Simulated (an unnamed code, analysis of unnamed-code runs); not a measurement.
# The substitutional impurity vanadium_Li in LiCl (Fm-3m) at charge +2

How does the lattice of LiCl (Fm-3m) respond to vanadium_Li at charge +2, and which states lie at the filling edge? The model is a cell of 64 host atoms with 1 Li taken out and 1 V put in.

Program: the unnamed code. Level of theory: plane-wave PAW DFT, LDA+U (4 eV); relaxation and single points of a defect supercell at fixed charge in a uniform background. Results are calculated unless marked as measured.

## (1) The starting structure

The cell holds 64 atoms: 31 Li, 32 Cl and 1 V. Its edges and angles: a = 9.929 Å, b = 9.929 Å, c = 9.929 Å, α = 90.0°, β = 90.0°, γ = 90.0°. It derives from LiCl (space group Fm-3m). Nearest the centre at fractional (0.500, 0.500, 0.500): V57 at 0.00 Å, Cl61 at 2.48 Å, Cl31 at 2.48 Å, Cl46 at 2.48 Å, Cl53 at 2.48 Å, Cl62 at 2.48 Å, Cl63 at 2.48 Å, Li12 at 3.51 Å. The cell carries charge +2.

Known beforehand: the electronic dielectric constant, 3.15, and the static one, 9.36, computed on the host (DFPT, PBEsol, on the LDA cell), and a cell off the functional's own equilibrium shifts the ionic part.

The cell's shortest repeat is 9.9 Å.

The total moment is held at 2 μB.

## (2) Relaxation, LDA+U (4 eV)

Each atom starts 0.05 Å or so off its site in a random direction: a symmetric start keeps its symmetry, and would miss off-centre moves and Jahn–Teller distortions. Forces are taken at the zone centre alone. The cell holds 2 electrons fewer than the neutral one, with a uniform background that keeps it neutral on the whole. The moment is locked at 2 μB to get this spin state; other moments, where tried, are runs of their own.

Input file qp2_M2.relax_smeared/input.yaml:

```yaml
crystal:
  lattice:
    - [9.92897872, 0.0, 0.0]
    - [0.0, 9.92897872, 0.0]
    - [0.0, 0.0, 9.92897872]
  atoms:
    - { symbol: Li, position: [0.0, 0.0, 0.0] }
    - { symbol: Li, position: [0.0, 0.25, 0.25] }
    - { symbol: Li, position: [0.25, 0.0, 0.25] }
    - { symbol: Li, position: [0.25, 0.25, 0.0] }
    - { symbol: Cl, position: [0.0, 0.0, 0.25] }
    - { symbol: Cl, position: [0.0, 0.25, 0.0] }
    - { symbol: Cl, position: [0.25, 0.0, 0.0] }
    - { symbol: Cl, position: [0.25, 0.25, 0.25] }
    - { symbol: Li, position: [0.0, 0.0, 0.5] }
    - { symbol: Li, position: [0.0, 0.25, 0.75] }
    - { symbol: Li, position: [0.25, 0.0, 0.75] }
    - { symbol: Li, position: [0.25, 0.25, 0.5] }
    - { symbol: Cl, position: [0.0, 0.0, 0.75] }
    - { symbol: Cl, position: [0.0, 0.25, 0.5] }
    - { symbol: Cl, position: [0.25, 0.0, 0.5] }
    - { symbol: Cl, position: [0.25, 0.25, 0.75] }
    - { symbol: Li, position: [0.0, 0.5, 0.0] }
    - { symbol: Li, position: [0.0, 0.75, 0.25] }
    - { symbol: Li, position: [0.25, 0.5, 0.25] }
    - { symbol: Li, position: [0.25, 0.75, 0.0] }
    - { symbol: Cl, position: [0.0, 0.5, 0.25] }
    - { symbol: Cl, position: [0.0, 0.75, 0.0] }
    - { symbol: Cl, position: [0.25, 0.5, 0.0] }
    - { symbol: Cl, position: [0.25, 0.75, 0.25] }
    - { symbol: Li, position: [0.0, 0.5, 0.5] }
    - { symbol: Li, position: [0.0, 0.75, 0.75] }
    - { symbol: Li, position: [0.25, 0.5, 0.75] }
    - { symbol: Li, position: [0.25, 0.75, 0.5] }
    - { symbol: Cl, position: [0.0, 0.5, 0.75] }
    - { symbol: Cl, position: [0.0, 0.75, 0.5] }
    - { symbol: Cl, position: [0.25, 0.5, 0.5] }
    - { symbol: Cl, position: [0.25, 0.75, 0.75] }
    - { symbol: Li, position: [0.5, 0.0, 0.0] }
    - { symbol: Li, position: [0.5, 0.25, 0.25] }
    - { symbol: Li, position: [0.75, 0.0, 0.25] }
    - { symbol: Li, position: [0.75, 0.25, 0.0] }
    - { symbol: Cl, position: [0.5, 0.0, 0.25] }
    - { symbol: Cl, position: [0.5, 0.25, 0.0] }
    - { symbol: Cl, position: [0.75, 0.0, 0.0] }
    - { symbol: Cl, position: [0.75, 0.25, 0.25] }
    - { symbol: Li, position: [0.5, 0.0, 0.5] }
    - { symbol: Li, position: [0.5, 0.25, 0.75] }
    - { symbol: Li, position: [0.75, 0.0, 0.75] }
    - { symbol: Li, position: [0.75, 0.25, 0.5] }
    - { symbol: Cl, position: [0.5, 0.0, 0.75] }
    - { symbol: Cl, position: [0.5, 0.25, 0.5] }
    - { symbol: Cl, position: [0.75, 0.0, 0.5] }
    - { symbol: Cl, position: [0.75, 0.25, 0.75] }
    - { symbol: Li, position: [0.5, 0.5, 0.0] }
    - { symbol: Li, position: [0.5, 0.75, 0.25] }
    - { symbol: Li, position: [0.75, 0.5, 0.25] }
    - { symbol: Li, position: [0.75, 0.75, 0.0] }
    - { symbol: Cl, position: [0.5, 0.5, 0.25] }
    - { symbol: Cl, position: [0.5, 0.75, 0.0] }
    - { symbol: Cl, position: [0.75, 0.5, 0.0] }
    - { symbol: Cl, position: [0.75, 0.75, 0.25] }
    - { symbol: V, position: [0.5, 0.5, 0.5], spin: 2.0 }
    - { symbol: Li, position: [0.5, 0.75, 0.75] }
    - { symbol: Li, position: [0.75, 0.5, 0.75] }
    - { symbol: Li, position: [0.75, 0.75, 0.5] }
    - { symbol: Cl, position: [0.5, 0.5, 0.75] }
    - { symbol: Cl, position: [0.5, 0.75, 0.5] }
    - { symbol: Cl, position: [0.75, 0.5, 0.5] }
    - { symbol: Cl, position: [0.75, 0.75, 0.75] }
  host:
    repeats: [2, 2, 2]
    atoms:
      - { symbol: Li, position: [0.0, 0.0, 0.0] }
      - { symbol: Li, position: [0.0, 0.5, 0.5] }
      # ... 6 more atoms of the perfect host
total_charge: 2
basis:
  ecutwfc: 420
  xc_grid: 2
hamiltonian:
  xc: lda
  hubbard: { sites: [{ species: V, l: d, u_eff: 4.0 }] }
kpoints:
  mp_grid: { grid: [1, 1, 1] }
magnetization:
  spin_polarized: true
  initial_magnetization: 2
  spin_locking: { lock_magnetization: hard }
scf:
  occupations: { method: fermi_dirac, width: 0.01 }
  max_iter: 80
output:
  forces: true
  charged_corrections:
    epsilon: 3.15
    static_epsilon: 9.36
    defect_position: [0.5, 0.5, 0.5]
relax:
  f_tol: 0.01
  max_steps: 80
  random_displacement: { amplitude: 0.05, seed: 5834 }
checkpoint:
  write: "../qp2_M2.relax_smeared.run"
  compress: false
  write_wavefunctions: true
  write_every: 100000
```

Command:

```sh
$ dft run input.yaml --threads 4 --pin off --max-ram 7536MiB --backend cpu --events-out ev --progress --plain --runs-dir out
```

Numbers of over 12 decimals in the logs are rounded to 6 here.

What it wrote:

```text
[... repeated set-up lines and file paths are left out, and long positions are rounded to six places ...]
Li: projections on atomic orbitals take those of the free atom 1s2 2s1, of charge +0.00 (hamiltonian.pseudopotentials.projection_atoms); the dataset's partial waves leave at most 8.9e-11 of an orbital's norm unspanned inside its sphere
Cl: projections on atomic orbitals take those of the free atom [Ne] 3s2 3p5, of charge +0.00 (hamiltonian.pseudopotentials.projection_atoms); the dataset's partial waves leave at most 2.1e-7 of an orbital's norm unspanned inside its sphere
V: projections on atomic orbitals take those of the free atom [Ne] 3s2 3p6 3d3 4s2, of charge +0.00 (hamiltonian.pseudopotentials.projection_atoms); the dataset's partial waves leave at most 5.8e-7 of an orbital's norm unspanned inside its sphere
Engine: dft, aarch64-unknown-linux-gnu
Pseudopotentials: kind: paw
Pseudopotential: Li, paw, valence charge 3, recommended cutoff 420 eV (normal), Li.paw
Pseudopotential: Cl, paw, valence charge 7, recommended cutoff 420 eV (normal), Cl.paw
Pseudopotential: V, paw, valence charge 13, recommended cutoff 420 eV (normal), V.paw
Functional definition: SPW92
  exchange = slater_x
  correlation = pw_c
Crystal: 64 atoms, lattice volume = 978.845 Å³
Basis set: ecut = 420 eV, 19213 PW (Γ), exchange–correlation on 144×144×144 points (8 copies of the dense FFT grid, shifted against one another)
Bands: 229, of which v1, the nominal top of the filled ones, is band 164 counted from 1 (163 counted from 0)
Symmetry: 1 space group operations
k-points: 1
Non-local potential: Li, projectors of the file, l = 0: 3, l = 1: 2, l = 2: 1
Non-local potential: Cl, projectors of the file, l = 0: 2, l = 1: 2, l = 2: 2
Non-local potential: V, projectors of the file, l = 0: 3, l = 1: 2, l = 2: 3, l = 3: 1
PAW form: soft (Blöchl's): semilocal exchange-correlation on the pseudo side does not see the compensation charge
PAW frozen core: Cl, regenerated for the run's functional, and the local potential with it (the file was generated under x = pbe(κ = 0.804, μ = 0.219515), c = pbe(β = 0.066725))
PAW frozen core: V, regenerated for the run's functional, and the local potential with it (the file was generated under x = pbe(κ = 0.804, μ = 0.219515), c = pbe(β = 0.066725))
PAW one-centre angular grid: Li, 110 points (default); XC on 64 Gauss nodes
PAW one-centre angular grid: Cl, 110 points (default); XC on 64 Gauss nodes
PAW one-centre angular grid: V, 590 points (default); XC on 64 Gauss nodes
Initial density: superposition of atomic densities (chi_scale 0.1, normalization cell, long waves kept (reshape's long-wave potential 0.30 eV rms))
Starting moments: Σ|m| = 2 μB on 1 of 64 sites
Initial wavefunctions: pseudopotential atomic-orbital guess
Functional: x = slater, c = lda
SCF iter   1: F=—  HF=-42671.382055 eV  |F-HF|=—  |Δ(HF+E_count)|=         —  Δρ=1.03e-1 (↑7.04e-2 ↓1.03e-1)  dr2=5.74e2  dr2_m=2.55e0  M=2.000 μB ∫|m|=2.117 μB  β_m=0.30  ethr=3.10e-3  ⟨swp⟩=6.0  Hψ=1895  notcnv=0  defer=106
preconditioner: auto → Kerker (q_TF=auto, 2.274 Å⁻¹)  [metal: Δε(μ)=0.021 eV  Ē_g=12.538 eV  σ=0.010 eV  W_gap=0.40  n_scr=178 (ndim 8)  ℏωp=19.1 eV  f_vac=0.000  D(μ)=81.96/eV (n_scr^D=948)]
spin=Collinear: Kerker preconditioning applied to the charge; magnetization (m = ρ↑ − ρ↓) channel mixes plain (no charge-response kernel on spin).
SCF iter   2: F=—  HF=-42653.772638 eV  |F-HF|=—  |Δ(HF+E_count)|=    1.76e1  Δρ=3.47e-2 (↑3.47e-2 ↓3.02e-2)  dr2=3.94e1  dr2_m=1.47e-1  M=2.000 μB ∫|m|=2.123 μB  β_m=0.26  ethr=3.10e-3  ⟨swp⟩=4.0  Hψ=1449  notcnv=0  defer=110
SCF iter   3: F=—  HF=-42647.799484 eV  |F-HF|=—  |Δ(HF+E_count)|=    5.97e0  Δρ=2.23e-2 (↑2.07e-2 ↓2.23e-2)  dr2=1.68e1  dr2_m=2.58e-1  M=2.000 μB ∫|m|=2.212 μB  β_m=0.63  ethr=3.10e-3  ⟨swp⟩=4.5  Hψ=1157  notcnv=0  defer=112
SCF iter   4: F=—  HF=-42645.337149 eV  |F-HF|=—  |Δ(HF+E_count)|=    2.46e0  Δρ=5.39e-3 (↑4.80e-3 ↓5.39e-3)  dr2=1.27e0  dr2_m=5.69e-2  M=2.000 μB ∫|m|=2.378 μB  β_m=0.66  ethr=3.10e-3  ⟨swp⟩=4.0  Hψ=882  notcnv=0  defer=116
SCF iter   5: F=—  HF=-42645.225124 eV  |F-HF|=—  |Δ(HF+E_count)|=   1.12e-1  Δρ=3.30e-3 (↑2.57e-3 ↓3.30e-3)  dr2=7.31e-1  dr2_m=8.23e-3  M=2.000 μB ∫|m|=2.392 μB  β_m=0.83  ethr=3.89e-4  ⟨swp⟩=2.0  Hψ=705  notcnv=0  defer=116
SCF iter   6: F=—  HF=-42645.105117 eV  |F-HF|=—  |Δ(HF+E_count)|=   1.20e-1  Δρ=1.55e-3 (↑1.04e-3 ↓1.55e-3)  dr2=2.70e-1  dr2_m=1.07e-3  M=2.000 μB ∫|m|=2.432 μB  β_m=0.88  ethr=2.23e-4  ⟨swp⟩=2.0  Hψ=446  notcnv=0  defer=116
SCF iter   7: F=—  HF=-42648.813129 eV  |F-HF|=—  |Δ(HF+E_count)|=         —  Δρ=1.46e-2 (↑1.46e-2 ↓1.75e-3)  dr2=5.52e-1  dr2_m=5.03e-1  M=2.000 μB ∫|m|=2.535 μB  β_m=1.00  ethr=8.22e-5  ⟨swp⟩=2.5  Hψ=558  notcnv=0  defer=116
Mixer restart at iter 7: flushing history
SCF iter   8: F=—  HF=-42645.034429 eV  |F-HF|=—  |Δ(HF+E_count)|=    3.78e0  Δρ=1.20e-3 (↑1.20e-3 ↓7.20e-4)  dr2=3.30e-2  dr2_m=2.43e-3  M=2.000 μB ∫|m|=2.524 μB  β_m=0.88  ethr=1.52e-5  ⟨swp⟩=4.0  Hψ=991  notcnv=0  defer=116
SCF iter   9: F=—  HF=-42645.048880 eV  |F-HF|=—  |Δ(HF+E_count)|=   1.45e-2  Δρ=1.97e-3 (↑1.97e-3 ↓7.92e-4)  dr2=1.12e-1  dr2_m=3.61e-3  M=2.000 μB ∫|m|=2.612 μB  β_m=0.45  ethr=1.01e-5  ⟨swp⟩=3.5  Hψ=798  notcnv=0  defer=116  recentre
SCF iter  10: F=—  HF=-42645.034830 eV  |F-HF|=—  |Δ(HF+E_count)|=   1.41e-2  Δρ=7.78e-4 (↑7.78e-4 ↓3.73e-4)  dr2=1.37e-2  dr2_m=1.06e-3  M=2.000 μB ∫|m|=2.535 μB  β_m=0.50  ethr=1.01e-5  ⟨swp⟩=3.5  Hψ=790  notcnv=0  defer=116
Mixer restart at iter 10: flushing history
SCF iter  11: F=—  HF=-42645.388484 eV  |F-HF|=—  |Δ(HF+E_count)|=         —  Δρ=1.52e-2 (↑1.52e-2 ↓3.55e-3)  dr2=2.55e0  dr2_m=6.71e-1  M=2.000 μB ∫|m|=4.172 μB  β_m=1.00  ethr=4.18e-6  ⟨swp⟩=3.0  Hψ=783  notcnv=0  defer=116
Mixer restart at iter 11: flushing history
SCF iter  12: F=—  HF=-42645.520845 eV  |F-HF|=—  |Δ(HF+E_count)|=   1.32e-1  Δρ=1.83e-2 (↑1.83e-2 ↓2.45e-3)  dr2=6.10e0  dr2_m=6.99e-1  M=2.000 μB ∫|m|=2.667 μB  β_m=0.62  ethr=1.52e-5  ⟨swp⟩=6.5  Hψ=1282  notcnv=0  defer=117
SCF iter  13: F=—  HF=-42646.850562 eV  |F-HF|=—  |Δ(HF+E_count)|=    1.33e0  Δρ=2.13e-2 (↑2.13e-2 ↓5.86e-3)  dr2=1.21e1  dr2_m=5.70e-1  M=2.000 μB ∫|m|=4.447 μB  β_m=0.38  ethr=1.52e-5  ⟨swp⟩=5.0  Hψ=1298  notcnv=0  defer=116
SCF iter  14: F=—  HF=-42645.127918 eV  |F-HF|=—  |Δ(HF+E_count)|=    1.72e0  Δρ=7.27e-3 (↑7.27e-3 ↓7.09e-4)  dr2=1.42e0  dr2_m=1.02e-1  M=2.000 μB ∫|m|=4.251 μB  β_m=0.47  ethr=1.52e-5  ⟨swp⟩=5.5  Hψ=1217  notcnv=0  defer=116
[...]
SCF iter  55: F=-42645.040103 eV  HF=-42645.040103 eV  |F-HF|=1.98e-7  |Δ(HF+E_count)|=   1.83e-6  Δρ=6.27e-6 (↑6.27e-6 ↓8.08e-7)  dr2=2.46e-7  dr2_m=9.55e-8  M=2.000 μB ∫|m|=2.561 μB  ethr=2.94e-10  ⟨swp⟩=1.5  Hψ=1144  notcnv=0
SCF 1 converged in 55 iterations: F = -42645.040103 eV  dr2 = 2.46e-7
  greatest PAW one-centre occupation: 1.000 electrons in one spin orbital (limit 2), on the Li atom at site 2 (counted from 0), in its partial waves of l = 0
relax step   1: F+E_penalty+E_count = -42645.04010325 eV  Δ(F+E_penalty+E_count) = +0.000e0 eV  max|allowed force component| = 1.389e0 eV/Å  Δτ_max = 0.0000 Å  (55 SCF iters, dr2 threshold 2.50e-6 eV, accepted)
[... the SCF cycles and remarks between the steps are left out from here to the last step ...]
relax step   2: F+E_penalty+E_count = -42646.32282396 eV  Δ(F+E_penalty+E_count) = -1.283e0 eV  max|allowed force component| = 2.516e-1 eV/Å  Δτ_max = 0.1560 Å  (6 SCF iters, dr2 threshold 1.00e-4 eV, accepted)
relax step   3: F+E_penalty+E_count = -42646.35114014 eV  Δ(F+E_penalty+E_count) = -2.832e-2 eV  max|allowed force component| = 5.296e-1 eV/Å  Δτ_max = 0.1898 Å  (16 SCF iters, dr2 threshold 3.96e-6 eV, accepted)
relax step   4: F+E_penalty+E_count = -42646.48008200 eV  Δ(F+E_penalty+E_count) = -1.289e-1 eV  max|allowed force component| = 2.209e-2 eV/Å  Δτ_max = 0.1297 Å  (6 SCF iters, dr2 threshold 1.75e-5 eV, accepted)
relax step   5: F+E_penalty+E_count = -42646.48012829 eV  Δ(F+E_penalty+E_count) = -4.629e-5 eV  max|allowed force component| = 1.709e-2 eV/Å  Δτ_max = 0.0000 Å  (11 SCF iters, accepted)
relax step   6: F+E_penalty+E_count = -42646.48031080 eV  Δ(F+E_penalty+E_count) = -1.825e-4 eV  max|allowed force component| = 1.693e-2 eV/Å  Δτ_max = 0.0180 Å  (6 SCF iters, accepted)
relax step   7: F+E_penalty+E_count = -42646.48093605 eV  Δ(F+E_penalty+E_count) = -6.252e-4 eV  max|allowed force component| = 6.491e-3 eV/Å  Δτ_max = 0.0116 Å  (6 SCF iters, dr2 threshold 1.72e-7 eV, accepted)
iter 1 solved again at ethr=5.01e-12 eV; its pass at ethr=3.10e-3 eV (dr2=1.64e-8 eV) is discarded
SCF iter   1: F=—  HF=-42646.480936 eV  |F-HF|=—  |Δ(HF+E_count)|=         —  Δρ=1.13e-6 (↑1.13e-6 ↓6.00e-7)  dr2=1.63e-8  dr2_m=2.27e-9  M=2.000 μB ∫|m|=2.348 μB  β_m=0.30  ethr=5.01e-12  ⟨swp⟩=1.0  Hψ=1275  notcnv=0  defer=117
SCF iter   2: F=-42646.480936 eV  HF=-42646.480936 eV  |F-HF|=9.26e-9  |Δ(HF+E_count)|=   6.74e-9  Δρ=1.04e-6 (↑1.04e-6 ↓4.51e-7)  dr2=1.05e-8  dr2_m=2.15e-9  M=2.000 μB ∫|m|=2.348 μB  ethr=4.96e-12  ⟨swp⟩=2.0  Hψ=783  notcnv=0
SCF 8 converged in 2 iterations: F = -42646.480936 eV  dr2 = 1.05e-8
relax step   8: F+E_penalty+E_count = -42646.48093605 eV  Δ(F+E_penalty+E_count) = -7.174e-9 eV  max|allowed force component| = 6.488e-3 eV/Å  Δτ_max = 0.0000 Å  (2 SCF iters, accepted)
NSCF: frozen V_eff on 1 k-points
the band table was solved once a step of the walk had ended and its energy, with any forces and stress, was formed, with the checks that follow a solve (1841 applications of the Hamiltonian). They found nothing against the state; [...]
SCF converged after 2 iterations
Magnetization: 2.0000 μB (165.0000 up, 163.0000 down)
Absolute magnetization: 2.3443 μB (∫|ρ↑−ρ↓|, with the PAW one-centre terms)
Spin contamination: 0.0285 ħ² per cell (⟨S²⟩ above its minimum at these occupations)
Per-site moments (μB) at R_I (Å): [(-4.079950913683152e-6, 1.030967), (-2.484883982270883e-6, 1.013684), (-2.4769594528029094e-6, 1.013759), [... 61 left out ...]
Free energy (F): -42646.480936 eV
Harris-Foulkes:  -42646.480936 eV  (|F-HF|=9.26e-9)
Internal energy: -42646.480936 eV  (E = F + TS)
E sigma→0 (E₀):  -42646.480936 eV
Fermi energy:    3.593546 (↑ 3.590157, ↓ 4.197461) eV
--- Per-component energies (eV) ---
  E_band       = -3254.717273
  E_kinetic    = 6192.386391
  E_local      = -11743.798026  (includes V_loc(G=0)·N_el)
  E_nonlocal   = -95.816329
  E_hartree    = 3695.493191
  E_xc         = -3860.268200
  E_vxc        = -4497.194914  (∫ρ·V_xc dr)
  E_hubbard    = 2.193103  (on-site DFT+U / exact-exchange correction)
  E_vhub       = -2.420673  (the Hubbard potential's part of the band-sum identity)
  E_paw        = -21646.110934  (= ΣΔE_a)
  E_vpaw       = -498.864096  (= ΣTr[D̂ρ^β])
  E_aug_tail   = 0.003931  (compensation charges beyond the density's cutoff)
  E_ewald      = -15197.005949
  E_core_change = 6.441885  (= ΣΔE_core)
  E_smearing   = -0.000000  (= −TS)
  E_closure    = -0.000000  (closes the sum)
  E_deformation_potential = 25.525192  (in the stress; not in F)
  Σ components = -42646.480936   (vs F -42646.480936, Δ=0.00e0)
--- Forces (eV/Å), atoms counted from 1 ---
  atom   1  Li    -0.00012328    -0.00050784    -0.00093243
  atom   2  Li    -0.00031301    -0.00019099    -0.00006421
  [... 9 atoms left out ...]
  atom  12  Li     0.00098621     0.00147034    -0.00030555
  [... 18 atoms left out ...]
  atom  31  Cl     0.00125238    -0.00387343    -0.00067911
  [... 2 atoms left out ...]
  atom  34  Li     0.00153061     0.00010105    -0.00085645
  [... 7 atoms left out ...]
  atom  42  Li     0.00178659    -0.00002949     0.00179157
  [... 3 atoms left out ...]
  atom  46  Cl    -0.00473777     0.00055211    -0.00088065
  [... 6 atoms left out ...]
  atom  53  Cl    -0.00107406    -0.00062994     0.00226910
  [... 3 atoms left out ...]
  atom  57  V      0.00231782     0.00648798    -0.00140376
  [... 3 atoms left out ...]
  atom  61  Cl     0.00016150    -0.00058958    -0.00003909
  atom  62  Cl     0.00133001    -0.00082759     0.00085282
  atom  63  Cl    -0.00117773     0.00176753     0.00084127
  [... 1 atom left out ...]
  max |Σ_I F_I| component: 6.78e-6 eV/Å
--- Charged-cell corrections in eV (Makov–Payne, q = +2.000 e, ε = 9.360) ---
  F (periodic)     = -42646.480936  (uncorrected; the corrections below are reported, never added to it)
  E_corr1          = +0.879238  (monopole, q²α_M/2εL)
  F Makov-Payne    = -42645.601698  (F + E_corr1; no measured alignment; for a localised charge, not one spread in a band: unchecked)
  no potential alignment in this run, which stands beside a crystal: run the host's input off dft write-host-input, and read the two finished runs by dft place-levels (neither reads a slab, a wire or a sheet, whose cell leaves a vacuum)
--- Band table (eV) ---
  k-point 0 ↑: bands = ["-61.7239", "-39.8720", "-39.8712", "-39.8712", [... 221 left out ...] "12.5390", "12.6463", "12.6493", "12.6497"]
  k-point 0 ↓: bands = ["-59.8454", "-39.8723", "-39.8716", "-39.8715", [... 221 left out ...] "12.5558", "12.6477", "12.6481", "12.6486"]
Occupation matrices written to <dir>
--- The result so far, ahead of a search for a lower minimum behind the relaxation; the run's own can be another ---
--- Relaxed structure (8 steps of the walk, 8 accepted, 0 SCFs on fresh bases) ---
  F+E_penalty+E_count = -42646.48093605 eV   max|allowed force component| = 6.488e-3 eV/Å
  atoms:
    - { symbol: Li, position: [4.6978294495619625e-5, 0.000756, 0.000620] }
    - { symbol: Li, position: [0.000173, 0.248278, 0.248104] }
    [... 9 atoms left out ...]
    - { symbol: Li, position: [0.239308, 0.239985, 0.501202] }
    [... 18 atoms left out ...]
    - { symbol: Cl, position: [0.261926, 0.500854, 0.500671] }
    [... 2 atoms left out ...]
    - { symbol: Li, position: [0.500541, 0.240117, 0.239991] }
    [... 7 atoms left out ...]
    - { symbol: Li, position: [0.499880, 0.240144, 0.761025] }
    [... 3 atoms left out ...]
    - { symbol: Cl, position: [0.500222, 0.262554, 0.500692] }
    [... 6 atoms left out ...]
    - { symbol: Cl, position: [0.500134, 0.500760, 0.262444] }
    [... 3 atoms left out ...]
    - { symbol: V, position: [0.500004, 0.500596, 0.500551] }
    [... 3 atoms left out ...]
    - { symbol: Cl, position: [0.499899, 0.500590, 0.738621] }
    - { symbol: Cl, position: [0.499872, 0.738696, 0.500397] }
    - { symbol: Cl, position: [0.738088, 0.500535, 0.500416] }
    [... 65 atoms left out ...]
```

Wall time 3.4 min (4 threads of Arm Neoverse V2, shared host); peak memory 1.7 GiB.

Step by step:

| step | energy less that of the first step (eV) | largest force component (eV/Å) |
| --- | --- | --- |
| 1 | 0.0000 | 1.3892 |
| 2 | -1.2827 | 0.2516 |
| 3 | -1.3110 | 0.5296 |
| 4 | -1.4400 | 0.0221 |
| 5 | -1.4400 | 0.0171 |
| 6 | -1.4402 | 0.0169 |
| 7 | -1.4408 | 0.0065 |
| 8 | -1.4408 | 0.0065 |

The atoms that moved most (Å, from the sites as typed, ahead of the random displacement, the mean shift of all atoms taken out):

| atom | dx | dy | dz | length |
| --- | --- | --- | --- | --- |
| Li12 | -0.106 | -0.106 | 0.007 | 0.150 |
| Li60 | 0.105 | 0.105 | -0.007 | 0.149 |
| Li59 | 0.105 | -0.006 | 0.105 | 0.149 |
| Li19 | -0.105 | 0.006 | -0.105 | 0.148 |
| Li34 | 0.005 | -0.105 | -0.105 | 0.148 |
| Li58 | -0.006 | 0.104 | 0.105 | 0.148 |
| Li42 | -0.001 | -0.105 | 0.104 | 0.148 |
| Li51 | 0.104 | 0.000 | -0.104 | 0.147 |

The largest force component ends at 0.0065 eV/Å, within the tolerance of 0.01 eV/Å. The energy fell by 1.44 eV, counted from the randomly displaced start.

Neighbours of V57 at the end:

| atom | distance (Å) |
| --- | --- |
| Cl46 | 2.364 |
| Cl61 | 2.364 |
| Cl31 | 2.364 |
| Cl63 | 2.364 |
| Cl62 | 2.364 |
| Cl53 | 2.364 |
| Li44 | 3.656 |
| Li28 | 3.656 |
| Li27 | 3.657 |
| Li42 | 3.657 |
| Li51 | 3.657 |
| Li50 | 3.657 |
| Li34 | 3.658 |
| Li19 | 3.659 |
| Li58 | 3.659 |
| Li59 | 3.659 |

[end of part 1 of 2]

[Logs are printed without paths, hosts, clocks, repeated set-up lines and the standing remarks that a program may print on its own settings, such as how far it seeks lower states.]

[Hosts, paths, dates, database ids (printed as entryN), source tags and the programs' standing remarks are cut or masked in the printed files.]

[A defect's name tells the site on which it was built; relaxed atoms can leave that site.]

[For some hosts the program warned that the k-mesh of the response run may be too coarse for force constants and the static dielectric constant; such warnings are not shown here.]
